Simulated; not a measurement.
# Simulated XPS, UPS and emission spectra of PrGa3Cu

What would valence photoemission of PrGa3Cu look like, and what sets its shape?

Calculated with an electronic-structure code; DFT, PBE, plane-wave PAW, default files, scalar-relativistic.

In doubt: a part-filled 4f shell, where there is one, can sit in one of many states, so energies may not be the lowest and differences between runs may mislead; derivatives with an open 4f shell can jump between states, which bears on forces and vibrations.

**1. Starting point**

The structure is tetragonal, space group I4mm (No. 107). The conventional cell has a = 4.209 Å, b = 4.209 Å, c = 10.489 Å, α = 90.00°, β = 90.00°, γ = 90.00°. Nearest to Pr lie 12 Ga at 3.14 to 3.36 Å and 4 Cu at 3.28 Å. Nearest to Ga lie 1 Cu at 2.37 Å and 4 Ga at 2.65 Å and 4 Pr at 3.14 Å. Ga has 2 Cu at 2.45 Å and 6 Ga at 2.65 to 2.98 Å and 4 Pr at 3.36 Å nearest. Nearest to Cu lie 5 Ga at 2.37 to 2.45 Å and 4 Pr at 3.28 Å. Farther neighbours are not listed.

**2. The base run**

The base run gives the projected DOS, from which the spectra are built. The DOS is taken on a denser mesh than the density.

Contents of input.yaml:

```yaml
crystal:
  lattice:
    - [-2.1045, 2.1045, 5.24425]
    - [2.1045, -2.1045, 5.24425]
    - [2.1045, 2.1045, -5.24425]
  atoms:
    - { symbol: Pr, position: [0.1486, 0.1486, 0.0], spin: 2.0 }
    - { symbol: Ga, position: [0.7444, 0.7444, 0.0] }
    - { symbol: Ga, position: [0.39842, 0.89842, 0.5] }
    - { symbol: Ga, position: [0.89842, 0.39842, 0.5] }
    - { symbol: Cu, position: [0.51808, 0.51808, 0.0], spin: 0.6 }
magnetization:
  spin_polarized: true
kpoints:
  mp_grid: { grid: [12, 12, 12] }
  band_path:
    path:
      - [[0.0, 0.0, 0.0], [0.0, 0.0, 0.5], [0.25, 0.25, 0.25], [0.0, 0.5, 0.0], [0.0, 0.0, 0.0], [0.5, 0.5, -0.5], [0.29026, 0.70974, -0.29026]]
      - [[-0.29026, 0.29026, 0.29026], [0.0, 0.0, 0.0]]
      - [[0.0, 0.0, 0.5], [-0.08052, 0.08052, 0.5]]
      - [[0.5, 0.5, -0.08052], [0.5, 0.5, -0.5]]
    npoints: 10
scf:
  occupations: { method: fermi_dirac, width: 0.05 }
  n_extra_bands: 14
hamiltonian:
  xc: pbe
  pseudopotentials: { kind: paw }
output:
  forces: true
  stress: true
  dos:
    projected: true
    de: 0.05
    e_range: [-30, 12]
    nscf_kmesh: { grid: [20, 20, 20] }
  fatbands: true
  write_density: true
  write_potential: true
  elf: true
  volumetric_format: npy
```

Command:

```bash
$ dft run input.yaml --threads 4 --pin off --max-ram 8192MiB --backend cpu --events-out ev --progress --plain --runs-dir out
```

Numbers of over 12 decimals in the logs are rounded to 6 here.

The program printed:

```text
Warning: where an SCF of this run starts from atoms to list the orders of its open shells, Pr (site 0, from 0) starts with 2.02 μB on its 4f shell, in the place of the 2.00 μB that the deck gives it: an open f shell starts with all that it can hold by Hund's first rule. To start from spheres of the given moment, type scf.initial_density.shell_occupations: []
Pr: projections on atomic orbitals take those of the free atom [Kr 4d10] 4f3 5s2 5p6 5d0 6s2, of charge +0.00 (hamiltonian.pseudopotentials.projection_atoms); the dataset's partial waves leave at most 1.4e-3 of an orbital's norm unspanned inside its sphere
scf.n_extra_bands = 14 over 36 filled bands (N_el = 71.0): the run solves 50 bands
Engine: dft, aarch64-unknown-linux-gnu
Pseudopotentials: kind: paw
Pseudopotential: Pr, paw, valence charge 13, recommended cutoff 420 eV (normal), Pr.paw
Pseudopotential: Ga, paw, valence charge 13, recommended cutoff 420 eV (normal), Ga.paw
Pseudopotential: Cu, paw, valence charge 19, recommended cutoff 420 eV (normal), Cu.paw
Functional definition: PBE
  parameter kappa = 0.804
  parameter beta = 0.066725
  exchange = pbe_x(kappa = kappa, mu = beta*pi^2/3)
  correlation = pbe_c(beta = beta)
Crystal: 5 atoms, lattice volume = 92.905 Å³
Basis set: ecut = 420 eV, 1797 PW (Γ), exchange–correlation on 90×90×90 points (8 copies of the dense FFT grid, shifted against one another)
Bands: 50, of which v1, the nominal top of the filled ones, is band 36 counted from 1 (35 counted from 0)
Symmetry: 8 space group operations
Space group: I4mm (ITA 107), of the structure as read, at distance tolerance 4.5e-5 Å
Magnetic group: BNS 107.227 (UNI 887), of the structure as read, at distance tolerance 4.5e-5 Å
k-points: 163 of 1728 (time reversal used)
Non-local potential: Pr, projectors of the file, l = 0: 3, l = 1: 2, l = 2: 2, l = 3: 3
Non-local potential: Ga, projectors of the file, l = 0: 2, l = 1: 2, l = 2: 3, l = 3: 1
Non-local potential: Cu, projectors of the file, l = 0: 3, l = 1: 2, l = 2: 3, l = 3: 1
PAW form: soft (Blöchl's): semilocal exchange-correlation on the pseudo side does not see the compensation charge
PAW one-centre angular grid: Pr, 590 points (default); XC on 64 Gauss nodes
PAW one-centre angular grid: Ga, 590 points (default); XC on 64 Gauss nodes
PAW one-centre angular grid: Cu, 590 points (default); XC on 64 Gauss nodes
Initial density: superposition of atomic densities (chi_scale 0.1, normalization cell, long waves kept (reshape's long-wave potential 0.00 eV rms))
Starting moments: Σ|m| = 2.6 μB on 2 of 5 sites
Initial wavefunctions: pseudopotential atomic-orbital guess
Functional: x = pbe(κ = 0.804, μ = 0.219515), c = pbe(β = 0.066725)
SCF iter   1: F=—  HF=-24939.591836 eV  |F-HF|=—  |Δ(HF+E_count)|=         —  Δρ=2.39e-1 (↑2.39e-1 ↓2.31e-1)  dr2=1.82e2  dr2_m=3.75e-1  M=2.211 μB ∫|m|=2.369 μB  β_m=0.30  ethr=3.10e-3  ⟨swp⟩=5.5  Hψ=54324  notcnv=0  defer=6
Mixer restart at iter 1: flushing history
preconditioner: auto → Kerker (q_TF=auto, 2.609 Å⁻¹)  [metal: Δε(μ)=0.000 eV  Ē_g=11.674 eV  σ=0.050 eV  W_gap=0.00  n_scr=32 (ndim 8)  ℏωp=30.1 eV  f_vac=0.000  D(μ)=17.44/eV (n_scr^D=308)]
spin=Collinear: Kerker preconditioning applied to the charge; magnetization (m = ρ↑ − ρ↓) channel mixes plain (no charge-response kernel on spin).
SCF iter   2: F=—  HF=-24921.695989 eV  |F-HF|=—  |Δ(HF+E_count)|=    1.79e1  Δρ=1.13e-1 (↑1.13e-1 ↓1.11e-1)  dr2=2.51e1  dr2_m=1.93e-1  M=2.175 μB ∫|m|=2.235 μB  β_m=0.25  ethr=3.10e-3  ⟨swp⟩=3.9  Hψ=53367  notcnv=0  defer=1728
SCF iter   3: F=—  HF=-24912.979091 eV  |F-HF|=—  |Δ(HF+E_count)|=    8.72e0  Δρ=5.10e-2 (↑5.10e-2 ↓5.02e-2)  dr2=5.82e0  dr2_m=1.47e-1  M=2.177 μB ∫|m|=2.244 μB  β_m=0.44  ethr=3.10e-3  ⟨swp⟩=3.0  Hψ=41444  notcnv=0  defer=1019
SCF iter   4: F=—  HF=-24911.750525 eV  |F-HF|=—  |Δ(HF+E_count)|=    1.23e0  Δρ=1.68e-2 (↑1.68e-2 ↓1.57e-2)  dr2=1.12e0  dr2_m=4.38e-2  M=2.151 μB ∫|m|=2.239 μB  β_m=0.71  ethr=3.10e-3  ⟨swp⟩=3.0  Hψ=38701  notcnv=0  defer=966
SCF iter   5: F=—  HF=-24911.219591 eV  |F-HF|=—  |Δ(HF+E_count)|=   5.31e-1  Δρ=1.51e-2 (↑1.51e-2 ↓1.32e-2)  dr2=5.49e-1  dr2_m=2.25e-3  M=2.173 μB ∫|m|=2.246 μB  β_m=0.58  ethr=1.58e-3  ⟨swp⟩=2.8  Hψ=31498  notcnv=0  defer=1006
SCF iter   6: F=—  HF=-24911.129463 eV  |F-HF|=—  |Δ(HF+E_count)|=   9.01e-2  Δρ=1.26e-2 (↑1.26e-2 ↓1.14e-2)  dr2=3.79e-1  dr2_m=5.04e-4  M=2.172 μB ∫|m|=2.250 μB  β_m=0.79  ethr=7.74e-4  ⟨swp⟩=2.1  Hψ=21384  notcnv=0  defer=1119
SCF iter   7: F=—  HF=-24911.076061 eV  |F-HF|=—  |Δ(HF+E_count)|=   5.34e-2  Δρ=3.52e-3 (↑3.52e-3 ↓3.18e-3)  dr2=3.93e-2  dr2_m=6.29e-5  M=2.169 μB ∫|m|=2.252 μB  β_m=0.77  ethr=5.34e-4  ⟨swp⟩=2.0  Hψ=22922  notcnv=0  defer=1124
SCF iter   8: F=—  HF=-24911.068758 eV  |F-HF|=—  |Δ(HF+E_count)|=   7.30e-3  Δρ=1.33e-3 (↑1.33e-3 ↓1.20e-3)  dr2=7.17e-3  dr2_m=8.17e-6  M=2.168 μB ∫|m|=2.252 μB  β_m=0.82  ethr=5.53e-5  ⟨swp⟩=3.0  Hψ=29870  notcnv=0  defer=1157
SCF iter   9: F=—  HF=-24911.069118 eV  |F-HF|=—  |Δ(HF+E_count)|=         —  Δρ=1.36e-2 (↑1.36e-2 ↓9.46e-4)  dr2=2.67e-2  dr2_m=4.04e-2  M=2.237 μB ∫|m|=2.298 μB  β_m=0.82  ethr=1.01e-5  ⟨swp⟩=1.9  Hψ=16884  notcnv=0  defer=1189
[...]
SCF 1 converged in 26 iterations: F = -24911.262579 eV  dr2 = 3.09e-10
  greatest PAW one-centre occupation: 1.000 electrons in one spin orbital (limit 2), on the Cu atom at site 4 (counted from 0), in its partial waves of l = 0
Symmetry: 4 space group operations
k-points: 280 of 1728 (time reversal used)
[...]
spin=Collinear: Kerker preconditioning applied to the charge; magnetization (m = ρ↑ − ρ↓) channel mixes plain (no charge-response kernel on spin).
[...]
iteration 9: the lowest order of the open f orbitals that was found in this iteration's bands is taken; the next order that was found lies 21 meV over it there
[...]
Mixer restart at iter 21: flushing history
SCF iter  22: F=—  HF=-24911.276036 eV  |F-HF|=—  |Δ(HF+E_count)|=         —  Δρ=8.02e-5 (↑8.02e-5 ↓1.60e-5)  dr2=3.41e-6  dr2_m=1.48e-6  M=2.232 μB ∫|m|=2.297 μB  β_m=0.68  ethr=3.06e-9  ⟨swp⟩=4.2  Hψ=79409  notcnv=0  defer=1944
SCF iter  23: F=—  HF=-24911.276041 eV  |F-HF|=—  |Δ(HF+E_count)|=   5.52e-6  Δρ=4.06e-5 (↑4.06e-5 ↓8.82e-6)  dr2=5.85e-7  dr2_m=3.34e-7  M=2.232 μB ∫|m|=2.297 μB  β_m=0.84  ethr=3.06e-9  ⟨swp⟩=2.0  Hψ=50572  notcnv=0  defer=1938
SCF iter  24: F=—  HF=-24911.276045 eV  |F-HF|=—  |Δ(HF+E_count)|=   3.29e-6  Δρ=4.24e-5 (↑4.24e-5 ↓2.03e-5)  dr2=1.81e-6  dr2_m=2.84e-7  M=2.232 μB ∫|m|=2.297 μB  β_m=0.92  ethr=8.24e-10  ⟨swp⟩=2.0  Hψ=48096  notcnv=0  defer=1938
SCF iter  25: F=—  HF=-24911.276049 eV  |F-HF|=—  |Δ(HF+E_count)|=   4.47e-6  Δρ=6.62e-5 (↑6.62e-5 ↓6.10e-5)  dr2=8.90e-6  dr2_m=1.11e-7  M=2.232 μB ∫|m|=2.297 μB  β_m=0.19  ethr=8.24e-10  ⟨swp⟩=2.9  Hψ=49447  notcnv=0  defer=1940  recentre
SCF iter  26: F=—  HF=-24911.276047 eV  |F-HF|=—  |Δ(HF+E_count)|=   2.47e-6  Δρ=2.50e-5 (↑2.50e-5 ↓2.86e-6)  dr2=2.45e-7  dr2_m=1.27e-7  M=2.232 μB ∫|m|=2.297 μB  β_m=0.36  ethr=8.24e-10  ⟨swp⟩=2.2  Hψ=48303  notcnv=0  defer=1939
SCF iter  27: F=—  HF=-24911.276049 eV  |F-HF|=—  |Δ(HF+E_count)|=   2.58e-6  Δρ=1.42e-5 (↑1.42e-5 ↓3.64e-6)  dr2=8.77e-8  dr2_m=4.44e-8  M=2.232 μB ∫|m|=2.297 μB  β_m=0.57  ethr=3.45e-10  ⟨swp⟩=2.3  Hψ=46328  notcnv=0  defer=1937
SCF iter  28: F=—  HF=-24911.276050 eV  |F-HF|=—  |Δ(HF+E_count)|=   4.78e-7  Δρ=1.20e-5 (↑1.20e-5 ↓2.47e-6)  dr2=1.77e-7  dr2_m=2.59e-8  M=2.232 μB ∫|m|=2.297 μB  β_m=0.79  ethr=1.24e-10  ⟨swp⟩=2.0  Hψ=46115  notcnv=0  defer=1937
SCF iter  29: F=—  HF=-24911.276050 eV  |F-HF|=—  |Δ(HF+E_count)|=   2.21e-7  Δρ=6.29e-6 (↑6.29e-6 ↓2.05e-6)  dr2=9.84e-8  dr2_m=5.03e-9  M=2.232 μB ∫|m|=2.297 μB  β_m=0.89  ethr=1.24e-10  ⟨swp⟩=2.0  Hψ=46098  notcnv=0  defer=1937
SCF iter  30: F=-24911.276050 eV  HF=-24911.276050 eV  |F-HF|=7.46e-8  |Δ(HF+E_count)|=   2.30e-8  Δρ=8.34e-6 (↑8.34e-6 ↓7.32e-7)  dr2=7.55e-8  dr2_m=1.46e-8  M=2.232 μB ∫|m|=2.297 μB  ethr=1.24e-10  ⟨swp⟩=10.3  Hψ=187994  notcnv=0
SCF 2 converged in 30 iterations: F = -24911.276050 eV  dr2 = 7.55e-8
NSCF: frozen V_eff on 94 k-points
NSCF: frozen V_eff on 1166 k-points
SCF converged after 30 iterations
Magnetization: 2.2319 μB (36.6159 up, 34.3841 down)
Absolute magnetization: 2.2979 μB (∫|ρ↑−ρ↓|, with the PAW one-centre terms)
Spin contamination: 0.0555 ħ² per cell (⟨S²⟩ above its minimum at these occupations)
Per-site moments (μB) at R_I (Å): [(2.124523, 1.295766), (-0.00364502, 0.979175), (-0.00452708, 1.010758), (-0.00452708, 1.010758), (-0.00217328, 0.979175)]
Free energy (F): -24911.276050 eV
Harris-Foulkes:  -24911.276050 eV  (|F-HF|=7.46e-8)
Internal energy: -24911.200229 eV  (E = F + TS)
E sigma→0 (E₀):  -24911.238140 eV
Entropy (-TS):   -0.075821 eV (-15.164 meV/atom)
Fermi energy:    12.613341 eV
--- Per-component energies (eV) ---
  E_band       = -454.568661
  E_kinetic    = 990.244483
  E_local      = -11248.847864  (includes V_loc(G=0)·N_el)
  E_nonlocal   = 1720.400103
  E_hartree    = 5146.929913
  E_xc         = -522.703977
  E_vxc        = -537.863870  (∫ρ·V_xc dr)
  E_paw        = -13265.352228  (= ΣΔE_a)
  E_vpaw       = -1672.363651  (= ΣTr[D̂ρ^β])
  E_aug_tail   = -0.000018  (compensation charges beyond the density's cutoff)
  E_ewald      = -7731.870641
  E_smearing   = -0.075821  (= −TS)
  E_closure    = 0.000000  (closes the sum)
  Σ components = -24911.276050   (vs F -24911.276050, Δ=0.00e0)
--- Forces (eV/Å), atoms counted from 1 ---
  atom   1  Pr    -0.00000000     0.00000000     0.02405415
  atom   2  Ga     0.00000000    -0.00000000     0.00075252
  atom   3  Ga    -0.00000000    -0.00000000     0.01724504
  atom   4  Ga     0.00000000     0.00000000     0.01724504
  atom   5  Cu    -0.00000000     0.00000000    -0.05931382
  max |Σ_I F_I| component: 1.71e-5 eV/Å
--- Stress (GPa, compression-positive) ---
        1.948444      -0.378716       0.000000
       -0.378716       1.948444       0.000000
       -0.000000       0.000000       1.900343
  P = ⅓ Tr σ = 1.9324 GPa (19.324 kbar)
--- Band table (eV; the first three rows and the last of 560) ---
  k-point 0 ↑: bands = [... 32 lower, 11.0673, 11.0833, 12.4430, 12.5576, 12.5803, 12.6770, 13.0132, 13.1651, ... 10 higher]
  k-point 1 ↑: bands = [... 32 lower, 11.2147, 11.9664, 12.3700, 12.5514, 12.5873, 12.6564, 13.1047, 13.1380, ... 10 higher]
  k-point 2 ↑: bands = [... 32 lower, 11.3707, 11.9328, 11.9877, 12.5354, 12.5903, 12.8612, 13.0862, 13.2045, ... 10 higher]
  k-point 279 ↓: bands = [... 32 lower, 11.1770, 13.0024, 13.8432, 13.8626, 13.9644, 14.0379, 14.2536, 14.4113, ... 10 higher]
```

Wall time 11 min (4 threads of Arm Neoverse V2, shared host); peak memory 4.2 GiB.

Numbers from this step:

```
free energy                                    : -24911.2760 eV
energy at zero smearing                        : -24911.2381 eV
smearing term TS                               : 0.07582 eV
Fermi energy                                   : 12.61 eV
magnetization                                  : 2.232 μB
absolute magnetization                         : 2.298 μB
site moments                                   : 2.125, -0.003645, -0.004527, -0.004527, -0.002173 μB
symmetry operations                            : 4
pressure                                       : 1.932 GPa
zero of energy                                 : Fermi level
share of occupied states in no projected shell : 0.0022 of the occupied states in the window
DOS at the Fermi level                         : 10.26 states/eV/cell
```

The electronic bands at the labelled points (eV, zero at the Fermi level; # counts the bands kept):

```tsv
point	up #12	up #13	up #14	up #15	down #10	down #11	down #12	down #13
Γ	-0.17	-0.06	-0.03	0.07	-1.48	-1.45	0.27	1.06
halfway	-0.96	-0.09	-0.05	0.01	-1.32	-0.92	-0.83	1.39
X	-1.40	-0.11	-0.11	-0.08	-2.35	-1.80	-1.30	1.44
halfway	-1.48	-0.12	-0.11	-0.08	-2.25	-1.73	-1.37	1.40
P	-1.66	-0.12	-0.10	-0.08	-2.12	-1.55	-1.55	1.10
halfway	-0.98	-0.10	-0.06	-0.03	-1.77	-1.45	-0.84	1.24
N	-0.11	-0.07	0.04	0.33	-0.86	0.16	0.64	0.83
halfway	-0.17	-0.06	0.01	0.26	-1.04	-0.86	0.54	0.58
Γ	-0.17	-0.06	-0.03	0.07	-1.48	-1.45	0.27	1.06
halfway	-0.04	-0.03	-0.01	0.35	-1.47	-1.20	0.77	1.20
M	0.05	0.15	0.21	0.48	-1.44	0.39	1.23	1.25
halfway	-0.09	-0.03	0.14	0.41	-0.32	0.22	0.61	1.31
S	-0.17	-0.08	0.04	0.41	-1.04	-0.50	0.66	1.12
jump to S0	-0.17	-0.08	0.04	0.41	-1.04	-0.50	0.66	1.12
halfway	-0.19	-0.06	0.02	0.12	-1.40	-0.79	0.20	0.82
Γ	-0.17	-0.06	-0.03	0.07	-1.48	-1.45	0.27	1.06
jump to X	-1.40	-0.11	-0.11	-0.08	-2.35	-1.80	-1.30	1.44
halfway	-1.42	-0.11	-0.11	-0.08	-2.37	-1.76	-1.31	1.44
R	-1.41	-0.11	-0.10	-0.08	-2.42	-1.65	-1.31	1.43
jump to G	-1.42	-0.09	-0.06	0.00	-2.42	-1.65	-1.31	1.37
halfway	-0.15	-0.07	0.12	0.53	-0.25	0.14	0.71	1.19
M	0.05	0.15	0.21	0.48	-1.44	0.39	1.23	1.25
```

Of the projections kept (Pr s, Pr d, Pr f, Ga s, Ga p, Cu s, Cu d, not projected), the largest for each band there; the rest of the weight can lie on other orbitals:

```tsv
point	up #12	up #13	up #14	up #15	down #10	down #11	down #12	down #13
Γ	Pr f 0.95	Pr f 1.00	Pr f 0.98	Pr d 0.55	Ga p 0.56	Ga s 0.56	Pr d 0.58	Pr f 0.76
X	Ga p 0.87	Pr f 0.96	Pr f 0.99	Pr f 0.99	Ga p 0.43	Pr d 0.48	Ga p 0.88	Pr f 0.95
P	Ga p 0.65	Pr f 0.91	Pr f 0.98	Pr f 0.99	Ga p 0.60	Ga p 0.67	Ga p 0.67	Pr f 0.41
N	Pr f 0.87	Pr f 0.91	Pr f 0.70	Pr d 0.45	Ga p 0.55	Ga p 0.43	Pr d 0.37	Ga p 0.53
Γ	Pr f 0.95	Pr f 1.00	Pr f 0.98	Pr d 0.55	Ga p 0.56	Ga s 0.56	Pr d 0.58	Pr f 0.76
M	Pr f 0.93	Pr f 0.87	Pr d 0.54	Pr f 0.94	Ga p 0.84	Pr d 0.53	Pr f 0.90	Pr f 0.71
```

The DOS has structure finer than the step of the table below, so its rows give means over 1 eV, whole bins alone (the curve runs from -19.5 to 4.67 eV). Peaks (eV: height): total -17.2: 15.8, -14.5: 72.1, -3.6: 16.6, 0.7: 17.8; Cu 3d -3.6: 14.1, -3.3: 14.4; Pr 4f 0.0: 11.1, 0.7: 16.3, 1.6: 10.7, 2.0: 9.81; Ga 4p -17.2: 0.565, -6.4: 0.550, -3.6: 1.67, -1.3: 2.26; Ga 4s -8.3: 0.608, -6.4: 0.800, -5.2: 0.822, 2.9: 0.584.

* holds the states left over by the projection beside any projected weight of its own, shared among the starred shells. Table of DOS by E, zero at the Fermi level; means over each step; 7 of 12 lines; values in states/eV/cell:

```tsv
E (eV)	total	Cu 3d	Pr 4f	Ga 4p	Ga 4s	Pr 5d	Cu 4s
-19	0	0	0	0	0	0	0
-18	3.00	0.00225	4.4e-4	0.0808	0.0132	0.00621	0.00588
-17	3.00	0.00255	4.8e-4	0.0894	0.0155	0.00681	0.00662
-16	0	0	0	0	0	0	0
-15	23.9	0.0163	0.00287	0.0410	0.0239	0.0203	0.0101
-14	6.07	0.00192	6.5e-4	0.00728	0.00278	0.00432	0.00104
-13	0	0	0	0	0	0	0
-12	0	0	0	0	0	0	0
-11	0	0	0	0	0	0	0
-10	0.285	6.0e-4	1.5e-4	0.0377	0.155	0.00546	0.0306
-9	0.847	0.00752	0.00105	0.212	0.444	0.0508	0.0526
-8	0.755	0.0167	0.00217	0.226	0.372	0.0783	0.0210
-7	1.05	0.0350	0.00411	0.335	0.423	0.115	0.0904
-6	1.29	0.0938	0.00930	0.332	0.557	0.167	0.0810
-5	1.76	0.388	0.0232	0.409	0.673	0.163	0.0418
-4	4.62	3.55	0.0171	0.713	0.0795	0.137	0.0555
-3	6.12	4.84	0.0330	0.651	0.183	0.238	0.0844
-2	2.36	0.427	0.0602	1.18	0.185	0.349	0.0537
-1	2.99	0.226	0.195	1.53	0.144	0.749	0.0274
0	4.95	0.106	3.37	0.700	0.112	0.568	0.0100
1	6.80	0.0679	5.33	0.543	0.172	0.581	0.0240
2	6.94	0.0599	4.51	0.669	0.408	1.07	0.0567
3	3.39	0.0498	0.312	0.899	0.507	1.28	0.0736
4	3.19	0.0261	0.0490	0.898	0.342	1.50	0.0771
```

Simulated valence spectra by photon energy, shown to 13 eV, since a deeper line would dwarf them at some energies; the 100 % can be that line's tail at the edge; this run's widths, added to any smearing of the DOS itself: Gaussian 0.45 eV, Lorentzian 0.2 eV. Intensity against binding energy, zero at the Fermi level; values in % of the maximum within 13 eV:

```tsv
binding energy (eV)	21.2 eV	150 eV	1486.7 eV	8047.8 eV	9251.7 eV
-1	1.46	1.42	1.77	2.41	2.16
0	34.5	46.8	54.0	43.8	36.7
1	38.9	8.29	19.5	61.7	57.1
2	25.0	8.54	16.0	55.4	52.5
3	55.9	50.7	53.7	73.7	66.5
4	37.9	34.7	36.8	49.5	44.4
5	14.1	7.29	15.3	97.1	97.0
6	9.28	2.71	9.55	77.8	78.0
7	6.73	1.58	7.25	62.8	63.0
8	4.68	1.20	5.82	52.6	52.9
9	3.41	1.16	6.20	61.2	61.9
10	0.714	0.991	3.06	25.6	25.9
11	0.185	1.26	1.91	4.19	3.97
12	-	2.32	3.30	4.72	4.27
```

Maxima picked by a test of local sharpness, so broad peaks and shoulders can be missing; peaks within 0.45 eV of a curve's cut are left out. Valence peaks, by row:

```tsv
photon energy (eV)	binding energy (eV)	height (% of the maximum within 13 eV)	main shell	its share (%)
21.2	8.3	5.203	Pr 5d	62.7
21.2	6.35	10.36	Pr 5d	65.19
21.2	4.95	14.18	Pr 5d	43.13
21.2	3.45	100	Cu 3d	85.5
21.2	1.2	39.61	Pr 5d	65.97
21.2	0.2	42.58	Pr 4f	47.83
150	17.9	5.334	Pr 5p	64.58
150	17.15	6.454	Pr 5p	51.72
150	14.65	594	Ga 3d	99.92
150	3.45	100	Cu 3d	98.56
150	0.1	51.49	Pr 4f	96.77
1487	17.9	101.1	Pr 5p	96.9
1487	17.2	101.4	Pr 5p	95.34
1487	14.65	799.8	Ga 3d	99.77
1487	8.4	7.001	Ga 4s	59.12
1487	6.4	10.47	Ga 4s	49.37
1487	4.9	15.39	Cu 3d	40.42
1487	3.45	100	Cu 3d	92.3
1487	0.1	60.17	Pr 4f	88.72
8048	17.9	1268	Pr 5p	99.48
8048	17.2	1254	Pr 5p	99.34
8048	14.65	553.4	Ga 3d	97.34
8048	8.4	66.43	Ga 4s	84.18
8048	6.4	89.81	Ga 4s	77.74
8048	5.15	100	Ga 4s	81.86
8048	3.45	97.14	Cu 3d	57.16
8048	1.3	66.67	Ga 4p	33.57
8048	0.25	56.14	Pr 4f	36.87
9252	17.9	1262	Pr 5p	99.51
9252	17.2	1247	Pr 5p	99.39
9252	14.65	437.4	Ga 3d	96.67
9252	8.45	66.94	Ga 4s	85.19
9252	6.4	90.09	Ga 4s	79.12
9252	5.15	100	Ga 4s	83.58
9252	3.45	83.29	Cu 3d	51.9
9252	1.35	61.97	Ga 4p	32.9
```

The intensity has structure finer than the step of the table below, so its rows give means over 1 eV, whole bins alone (the curve runs from -19.5 to 1.38 eV). Peaks (eV: height): Ga K-beta valence -1.5: 100.0; Ga K-beta valence, E along x -1.5: 88.7; Ga K-beta valence, E along y -1.5: 88.7; Ga K-beta valence, E along z -1.4: 122; Ga L3-N1 -5.3: 99.9.

Shapes are the site's partial DOS without matrix elements, which overweights lines from ligand s bands. Table of intensity by emission energy less the core level's binding energy, zero at the Fermi level; means over each step; values in % of the unpolarised maximum:

```tsv
emission energy less the core level's binding energy (eV)	Ga K-beta valence	Ga K-beta valence, E along x	Ga K-beta valence, E along y	Ga K-beta valence, E along z	Ga L3-N1	Cu L-alpha
-19	3.10	2.95	2.95	3.40	0.989	0.0707
-18	5.84	5.55	5.55	6.42	2.69	0.109
-17	5.88	5.66	5.66	6.32	2.66	0.123
-16	3.94	3.90	3.90	4.00	1.66	0.123
-15	3.95	4.05	4.05	3.75	3.62	0.283
-14	3.69	3.80	3.80	3.48	2.97	0.240
-13	3.42	3.52	3.52	3.23	2.52	0.184
-12	4.18	4.34	4.34	3.84	3.84	0.220
-11	6.30	6.67	6.67	5.57	8.73	0.284
-10	11.6	12.6	12.6	9.55	33.7	0.401
-9	19.9	22.7	22.7	14.3	67.4	0.660
-8	26.3	30.6	30.6	17.7	68.3	1.07
-7	32.8	35.9	35.9	26.6	76.3	1.94
-6	38.8	38.2	38.2	39.9	93.5	4.24
-5	46.3	43.2	43.2	52.6	88.9	11.8
-4	61.4	58.1	58.1	68.1	38.9	56.0
-3	76.6	70.0	70.0	89.7	34.2	66.1
-2	93.7	83.8	83.8	113	32.6	14.9
-1	91.2	79.9	79.9	113	24.5	6.05
0	53.5	46.3	46.3	67.0	11.9	2.50
```

(Continued in part 2 of 4.)

[Logs are printed without paths, hosts, clocks, repeated set-up lines and the standing remarks that a program may print on its own settings, such as how far it seeks lower states.]

[Hosts, paths, dates, database ids (printed as entryN), source tags and the programs' standing remarks are cut or masked in the printed files.]

[Maps of the electrostatic potential energy from the program leave out the sawtooth potential of an applied field or a dipole correction, so their vacuum need not be flat; work functions include it.]

[Peak lists hold at most the 14 tallest peaks of each spectrum; further lines can be left out.]
